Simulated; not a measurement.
# The substitutional impurity Fe_B in BP (F-43m) at charge +1, part 2 of 2

Aim: the structure, spin and electronic states of Fe_B in BP (F-43m) with charge +1. The model is a cell of 54 host atoms with 1 B taken out and 1 Fe put in.

Plane-wave PAW DFT, r2SCAN; relaxation and single points of a defect supercell at fixed charge in a uniform background.

So far: Starting point; Geometry, r2SCAN.

### 3. Single point on the relaxed structure

Level of this step: plane-wave PAW DFT, r2SCAN; single point of a charged defect supercell on the structure relaxed with r2SCAN; PAW set soft_1.

This run also reports how far each state near the gap is spread, and the spin density at the nuclei.

The input, qp1_M4.point/input.yaml:

```yaml
crystal:
  checkpoint: "../qp1_M4.relax.run"
  host: checkpoint
total_charge: 1
basis:
  ecutwfc: 500
  xc_grid: 2
hamiltonian:
  xc: r2scan
  pseudopotentials: { kind: paw, paw: { folder: soft_1 } }
kpoints:
  mp_grid: { grid: [2, 2, 2], shift: [0.5, 0.5, 0.5] }
magnetization:
  spin_polarized: true
  initial_magnetization: 4
  spin_locking: { lock_magnetization: hard }
scf:
  occupations: { method: fixed }
  max_iter: 100
output:
  forces: true
  eigenvalues: true
  charged_corrections:
    epsilon: 9.31
    static_epsilon: 9.42
    defect_position: [0.666667, 0.333333, 0.666667]
  eigenstates: { localisation: true }
  populations: true
  efg: {}
checkpoint:
  read: "../qp1_M4.relax.run"
  write: "../qp1_M4.point.run"
  compress: false
  write_wavefunctions: false
  write_every: 100000
```

On the command line:

```console
dft run input.yaml --threads 4 --pin off --max-ram 7536MiB --backend cpu --events-out ev --progress --plain --runs-dir out
```

Numbers of over 12 decimals in the logs are rounded to 6 here.

What it wrote:

```text
[...]
crystal.checkpoint: the structure is that of <dir>, a `relax` run, at its step 6: its result, under r2scan at a charge of 1 e; 54 atoms read, 1 with a starting moment; crystal.structure_sha256 for this input is
[...]
Crystal: 54 atoms, lattice volume = 630.129 Å³
Basis set: ecut = 500 eV, 16049 PW (Γ), exchange–correlation on 144×144×144 points (8 copies of the dense FFT grid, shifted against one another)
Bands: 170, of which v1, the nominal top of the filled ones, is band 114 counted from 1 (113 counted from 0)
Symmetry: 1 space group operations
[...]
k-points: 4 of 8 (time reversal used)
[...]
Stability of the state it starts from, as read at its close in the collinear treatment: not read, because the mixer in use, unlike msr1, does not test its closes by its own steps (another_mixer); its run was given moments
Starting moments: Σ|m| = 4 μB on 1 of 54 sites; this step starts from the density that it was given
[...]
SCF iter   1: F=—  HF=-29085.707521 eV  |F-HF|=—  |Δ(HF+E_count)|=         —  Δρ=1.09e-6 (↑1.00e-6 ↓1.09e-6)  dr2=2.41e-8  dr2_τ=1.47e-10  dr2_m=8.56e-10  M=4.000 μB ∫|m|=4.240 μB  β_m=1.20  ethr=3.35e-11  ⟨swp⟩=3.5  Hψ=3233  notcnv=0
[...]
SCF iter   2: F=-29085.707521 eV  HF=-29085.707521 eV  |F-HF|=2.57e-9  |Δ(HF+E_count)|=   8.60e-9  Δρ=8.06e-7 (↑7.90e-7 ↓8.06e-7)  dr2=1.59e-8  dr2_τ=6.71e-11  dr2_m=4.86e-10  M=4.000 μB ∫|m|=4.240 μB  ethr=1.06e-11  ⟨swp⟩=3.1  Hψ=2948  notcnv=0
SCF 1 converged in 2 iterations: F = -29085.707521 eV  dr2 = 1.59e-8
[...]
this state was not tested for a lower state beside it, because the mixer in use, unlike msr1, does not test its closes by its own steps (another_mixer; see scf.mixing.algorithm and scf.lower_state_search)
SCF converged after 2 iterations
Magnetization: 4.0000 μB (116.0000 up, 112.0000 down)
Absolute magnetization: 4.2442 μB (∫|ρ↑−ρ↓|, with the PAW one-centre terms)
[...]
Per-site moments (μB) at R_I (Å): [(2.6512378115322743e-5, 0.807960), (0.00141279, 0.809362), (-0.000515908, 0.808364), [... 51 left out ...]
Free energy (F): -29085.707521 eV
[...]
Internal energy: -29085.707521 eV  (E = F + TS)
E sigma→0 (E₀):  -29085.707521 eV
Fermi energy:    9.942253 (↑ 10.104448, ↓ 9.016065) eV
[...]
--- Forces (eV/Å), atoms counted from 1 ---
  atom   1  B     -0.00285269     0.00093873    -0.00029617
  atom   2  P     -0.00147488     0.00436840     0.00342464
  [... 6 atoms left out ...]
  atom   9  B     -0.00234150    -0.00219792     0.00093272
  [... 12 atoms left out ...]
  atom  22  P     -0.00114934    -0.00933290     0.00186264
  [... 1 atom left out ...]
  atom  24  P     -0.00082239     0.00744342     0.01328950
  atom  25  B      0.00647560    -0.00415291    -0.00704623
  [... 2 atoms left out ...]
  atom  28  P      0.00657635     0.00454906     0.00197068
  [... 8 atoms left out ...]
  atom  37  B      0.00735502     0.00184963    -0.00451676
  [... 2 atoms left out ...]
  atom  40  P      0.01478055     0.00780187     0.00426743
  [... 2 atoms left out ...]
  atom  43  B      0.00104875     0.00241341    -0.00793943
  [... 3 atoms left out ...]
  atom  47  Fe    -0.01930931    -0.00478948    -0.01648652
  [... 3 atoms left out ...]
  atom  51  B      0.00371566    -0.00441616     0.00471882
  [... 3 atoms left out ...]
  max |Σ_I F_I| component: 2.15e-3 eV/Å
--- PAW observables at the nuclei: V_zz in 10²¹ V/m², potentials from the cell's mean, atoms counted from 1 ---
  [... 16 lines on atoms farther from the defect left out ...]
  atom   9  B  V_zz =    +0.334481   η = 0.4342   by run symmetry: allowed
            electrostatic potential = -325.915979 V   contact ρ = 485.161331 e/Å³   contact ρ_s (e/Å³): all electrons +0.065361, valence +0.062522
  [... 24 lines on atoms farther from the defect left out ...]
  atom  22  P  V_zz =    -3.847237   η = 0.0890   by run symmetry: allowed
[...]
atom  24  P  V_zz =    +1.231809   η = 0.8301   by run symmetry: allowed
[...]
atom  25  B  V_zz =    +0.312968   η = 0.5198   by run symmetry: allowed
[...]
atom  28  P  V_zz =    -1.627552   η = 0.5485   by run symmetry: allowed
[...]
atom  37  B  V_zz =    +0.240439   η = 0.6081   by run symmetry: allowed
[...]
atom  40  P  V_zz =    +1.124403   η = 0.9450   by run symmetry: allowed
[...]
atom  43  B  V_zz =    +0.126102   η = 0.6022   by run symmetry: allowed
[...]
atom  47  Fe V_zz =    -6.052637   η = 0.7285   by run symmetry: allowed
[...]
atom  51  B  V_zz =    +0.293098   η = 0.3454   by run symmetry: allowed
[...]
--- Charged-cell corrections in eV (Makov–Payne, q = +1.000 e, ε = 9.310 of the electrons, 9.420 with the ions) ---
[...]
E_corr1          = +0.260537  (monopole, q²α_M/2εL)
  F Makov-Payne    = n/a  (the rows are of the electrons' constant alone; dft place-levels tells what screens the charge)
[...]
--- Band table (eV; the first three rows and the last of 8) ---
[...]
[... further k-points left out ...]
--- Löwdin populations: 54 sites ---
  site symbol       q [e]    m [muB]
     0      B      3.6278     0.0005
     1      P      4.2658     0.0060
  [... 6 atoms left out ...]
     8      B      3.6258     0.0093
  [... 12 atoms left out ...]
    21      P      4.6364     0.2592
  [... 1 atom left out ...]
    23      P      4.5309     0.0434
    24      B      3.6267     0.0123
  [... 2 atoms left out ...]
    27      P      4.5760     0.1305
  [... 8 atoms left out ...]
    36      B      3.6293     0.0171
  [... 2 atoms left out ...]
    39      P      4.5533     0.0857
  [... 2 atoms left out ...]
    42      B      3.6373     0.0326
  [... 3 atoms left out ...]
    46     Fe     15.1219     3.0286
  [... 3 atoms left out ...]
    50      B      3.6274     0.0104
  [... 3 atoms left out ...]
  spilling = 0.008443 (of n_electrons = 228.000000)
```

Run time: 97 s. Hardware: 4 threads of Arm Neoverse N1, shared host; peak memory 3.1 GiB.

States next to the filling edge at the first k-point, on the run's own zero (eigenstates.tsv). The participation number counts the atoms that a state is spread over, of 54; bands count from 0.

| spin | band | energy (eV) | occupation | participation | largest share on | share |
| --- | --- | --- | --- | --- | --- | --- |
| down | 106 | 7.909 | 1.00 | 46.2 | B51 | 0.03 |
| down | 107 | 8.217 | 1.00 | 47.9 | Fe47 | 0.05 |
| down | 108 | 8.220 | 1.00 | 46.9 | Fe47 | 0.06 |
| down | 109 | 8.351 | 1.00 | 44.0 | Fe47 | 0.07 |
| down | 110 | 9.014 | 1.00 | 43.3 | Fe47 | 0.06 |
| down | 111 | 9.016 | 1.00 | 43.3 | Fe47 | 0.06 |
| down | 112 | 9.780 | 0.00 | 1.9 | Fe47 | 0.71 |
| down | 113 | 9.781 | 0.00 | 1.9 | Fe47 | 0.71 |
| down | 114 | 10.543 | 0.00 | 5.4 | Fe47 | 0.39 |
| down | 115 | 11.012 | 0.00 | 5.9 | Fe47 | 0.37 |
| down | 116 | 11.041 | 0.00 | 5.9 | Fe47 | 0.37 |
| up | 110 | 8.154 | 1.00 | 47.3 | P46 | 0.03 |
| up | 111 | 8.200 | 1.00 | 41.8 | P48 | 0.04 |
| up | 112 | 8.847 | 1.00 | 41.2 | Fe47 | 0.04 |
| up | 113 | 8.860 | 1.00 | 41.3 | Fe47 | 0.04 |
| up | 114 | 9.388 | 1.00 | 9.9 | Fe47 | 0.21 |
| up | 115 | 10.104 | 1.00 | 12.1 | Fe47 | 0.18 |
| up | 116 | 10.174 | 0.00 | 11.9 | Fe47 | 0.18 |
| up | 117 | 11.384 | 0.00 | 51.6 | P16 | 0.03 |
| up | 118 | 11.386 | 0.00 | 51.8 | P2 | 0.03 |
| up | 119 | 11.389 | 0.00 | 52.0 | P2 | 0.03 |
| up | 120 | 11.668 | 0.00 | 48.5 | P46 | 0.03 |

Under r2SCAN at the first k-point of a 2×2×2 shifted mesh, the highest filled state is spin up, spread over 12 of 54 atoms, and the lowest empty one, 0.32 eV below it, is spin down, spread over 2 of 54 atoms.

Löwdin populations of the atoms near the centre, and their excess over far atoms of the same element, which can also hold differences between inequivalent host sites (the log counts sites from 0):

| atom | distance from the centre (Å) | electrons | excess |
| --- | --- | --- | --- |
| Fe47 | 0.04 | 15.122 | - |
| P24 | 2.16 | 4.531 | 0.260 |
| P40 | 2.16 | 4.553 | 0.282 |
| P28 | 2.17 | 4.576 | 0.305 |
| P22 | 2.20 | 4.636 | 0.365 |
| B9 | 3.22 | 3.626 | 0.000 |
| B25 | 3.22 | 3.627 | 0.001 |
| B37 | 3.23 | 3.629 | 0.003 |

The largest moments in the atoms' spheres: Fe47 2.76, P22 0.07, P28 0.03, B53 0.02, B11 0.02, B43 0.02 μB.

Contact couplings A = (2/3) μ0 ge μB gN μN ρs / (2S h), for each element's most abundant magnetic isotope:

| atom | isotope | distance from the centre (Å) | contact spin density (e/Å³) | A (MHz) |
| --- | --- | --- | --- | --- |
| P22 | 31P | 2.20 | 0.456 | 30.6 |
| P34 | 31P | 4.94 | 0.433 | 29.0 |
| P4 | 31P | 4.94 | 0.413 | 27.7 |
| P20 | 31P | 4.94 | 0.394 | 26.4 |
| P16 | 31P | 4.94 | 0.351 | 23.6 |
| P32 | 31P | 4.94 | 0.340 | 22.8 |
| P2 | 31P | 4.94 | 0.325 | 21.8 |
| P28 | 31P | 2.17 | 0.188 | 12.6 |
| P40 | 31P | 2.16 | 0.112 | 7.5 |
| B43 | 11B | 3.23 | 0.0988 | 5.3 |

From the caveats of place-levels on the r2SCAN run of this state at a 2×2×2 shifted mesh, each cut to its opening words:

- charge +1 (4 μB): its alignment with the host at atomic sites is doubtful: the mean over the far sites moves by -0.0822 eV from their farther parts to their nearer, more than [...]
- charge +1 (4 μB): its moments are held at its close (magnetization.spin_locking), by a field of 0.162 eV a Bohr magneton, and its energy and levels are of the state that this [...]
- charge +1 (4 μB): filled levels lie above empty ones at the fixed electron count
- charge +1 (4 μB): flagged: stability check not made

### 4. What came out

| Property | Result |
| --- | --- |
| charge | +1 |
| total moment | 4.00 μB, locked in the input |
| energy over the lowest state of this charge, uncorrected | 1.12 eV |
| energy gained in the first finished relaxation of this state as set up | 3.41 eV, from the randomly displaced start |
| largest displacement from the ideal sites | 0.23 Å |
| neighbours of Fe47 | P 2.16, P 2.17, P 2.18, P 2.19, B 3.22, B 3.22, B 3.22, B 3.22, B 3.23, B 3.23, B 3.23, B 3.24, B 3.24, B 3.26 Å |
| correction by place-levels, image charge and alignment (r2SCAN) | 0.41 eV |
| move of Fe47 off its site | 0.04 Å |
| highest filled state at the first k-point | spin up, spread over 12 of 54 atoms |
| lowest empty state at the first k-point | 0.32 eV below it, spin down, spread over 2 of 54 atoms |
| largest moment in an atom's sphere | 2.76 μB on Fe47 |
| largest contact hyperfine coupling | 31 MHz (31P, P22) |

In words: At charge +1 the cell relaxes by 3.41 eV from its start (a figure that depends in part on that start) in its first finished relaxation; after the last one (r2SCAN) atoms stand up to 0.23 Å from the ideal sites; at the first k-point the highest filled state is spread over 12 of 54 atoms and the lowest empty one lies 0.32 eV below it. place-levels (r2SCAN) holds charge +1 at 0 μB (lowest), 2 μB (0.64 eV over the lowest) and 4 μB (1.15 eV over the lowest), and puts (+1/0) at 0.36 eV above the valence top, with a gap of 1.41 eV. Another run of this charge, with another spin or start, lies 1.12 eV lower under r2SCAN at a 2×2×2 shifted mesh, so this is not the ground state. The energy fell by 3.405 eV from the randomly displaced start; against the sites as typed, P22 ends farthest off, by 0.23 Å, once the mean shift is taken out. What this leaves open: r2SCAN makes the gap too small and tends to spread out bound carriers.

[Logs are printed without paths, hosts, clocks, repeated set-up lines and the standing remarks that a program may print on its own settings, such as how far it seeks lower states.]

[Hosts, paths, dates, database ids (printed as entryN), source tags and the programs' standing remarks are cut or masked in the printed files.]

[A defect's name tells the site on which it was built; relaxed atoms can leave that site.]

[For some hosts the program warned that the k-mesh of the response run may be too coarse for force constants and the static dielectric constant; such warnings are not shown here.]
